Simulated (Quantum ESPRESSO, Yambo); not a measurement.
In2O3 (R-3c), treated twice.

Symmetry: R-3c, No. 167, trigonal system. The conventional cell has a = 5.487 Å, b = 5.487 Å, c = 14.510 Å, α = 90.00°, β = 90.00°, γ = 120.00°. In has 6 O at 2.12 to 2.26 Å nearest. Nearest to O lie 4 In at 2.12 to 2.26 Å. Farther neighbours and most contacts between anions are not listed.

```
In O
1.0
     2.74350    1.58396    4.83667
    -2.74350    1.58396    4.83667
     0.00000   -3.16792    4.83667
In O
4 6
Direct
  0.35731 0.35731 0.35731
  0.14269 0.14269 0.14269
  0.64269 0.64269 0.64269
  0.85731 0.85731 0.85731
  0.54800 0.95200 0.25000
  0.25000 0.54800 0.95200
  0.95200 0.25000 0.54800
  0.45200 0.04800 0.75000
  0.75000 0.45200 0.04800
  0.04800 0.75000 0.45200
```

The cell and positions come from the Crystallography Open Database and are kept as given unless a step says otherwise. This is not the form that In2O3 usually takes at ambient conditions.

The first (Yambo, G0W0 on LDA, norm-conserving files, 4×4×4 mesh, 128 bands, screening to 68 eV, Godby-Needs plasmon pole) moved the gap on the mesh from 1.21 eV to 2.63 eV.

Question: What gap does the second give (Yambo, G0W0 on LDA, norm-conserving files, 4×4×4 mesh, 227 bands, screening to 108.8 eV, Godby-Needs plasmon pole)?

2.52 eV, that is −0.12 eV from the first. More bands and a higher cutoff deepen the correlation part, unequally for the two edges.

In the G0W0 run levels were corrected at 2 k points alone, so a gap called «on the mesh» is the least over those, and an edge elsewhere would be missed.

The many-body steps are scalar-relativistic: spin-orbit coupling is not in them.

Measured cost of this study's runs, whether or not they are used above (LDA, In2O3, 10 atoms, k-mesh 4×4×4, cutoff 80 Ry), on shared hosts:

| program | run | bands | hardware | wall time |
| --- | --- | --- | --- | --- |
| Quantum ESPRESSO's pw.x | SCF | – | 8 MPI ranks of AMD EPYC 7R43 (Zen 3) | 68 s |
| Quantum ESPRESSO's pw.x | states at fixed density | 227 | 8 MPI ranks of AMD EPYC 7R43 (Zen 3) | 65 s |

Each time is that of one step. Some steps read the files of earlier runs, which need not all be listed here.

[Paths, hosts, dates, memory and timing lines, banners, echoed tables and standing remarks are left out of the program output.]

[Logs are printed without paths, hosts, clocks, repeated set-up lines and the standing remarks that a program may print on its own settings, such as how far it seeks lower states.]

[Runs of the session that timed out or met a known fault of the program may be left out.]

[Hosts, paths, dates, database ids (printed as entryN), source tags and the programs' standing remarks are cut or masked in the printed files.]

[This study's Quantum ESPRESSO runs used version 7.5.]
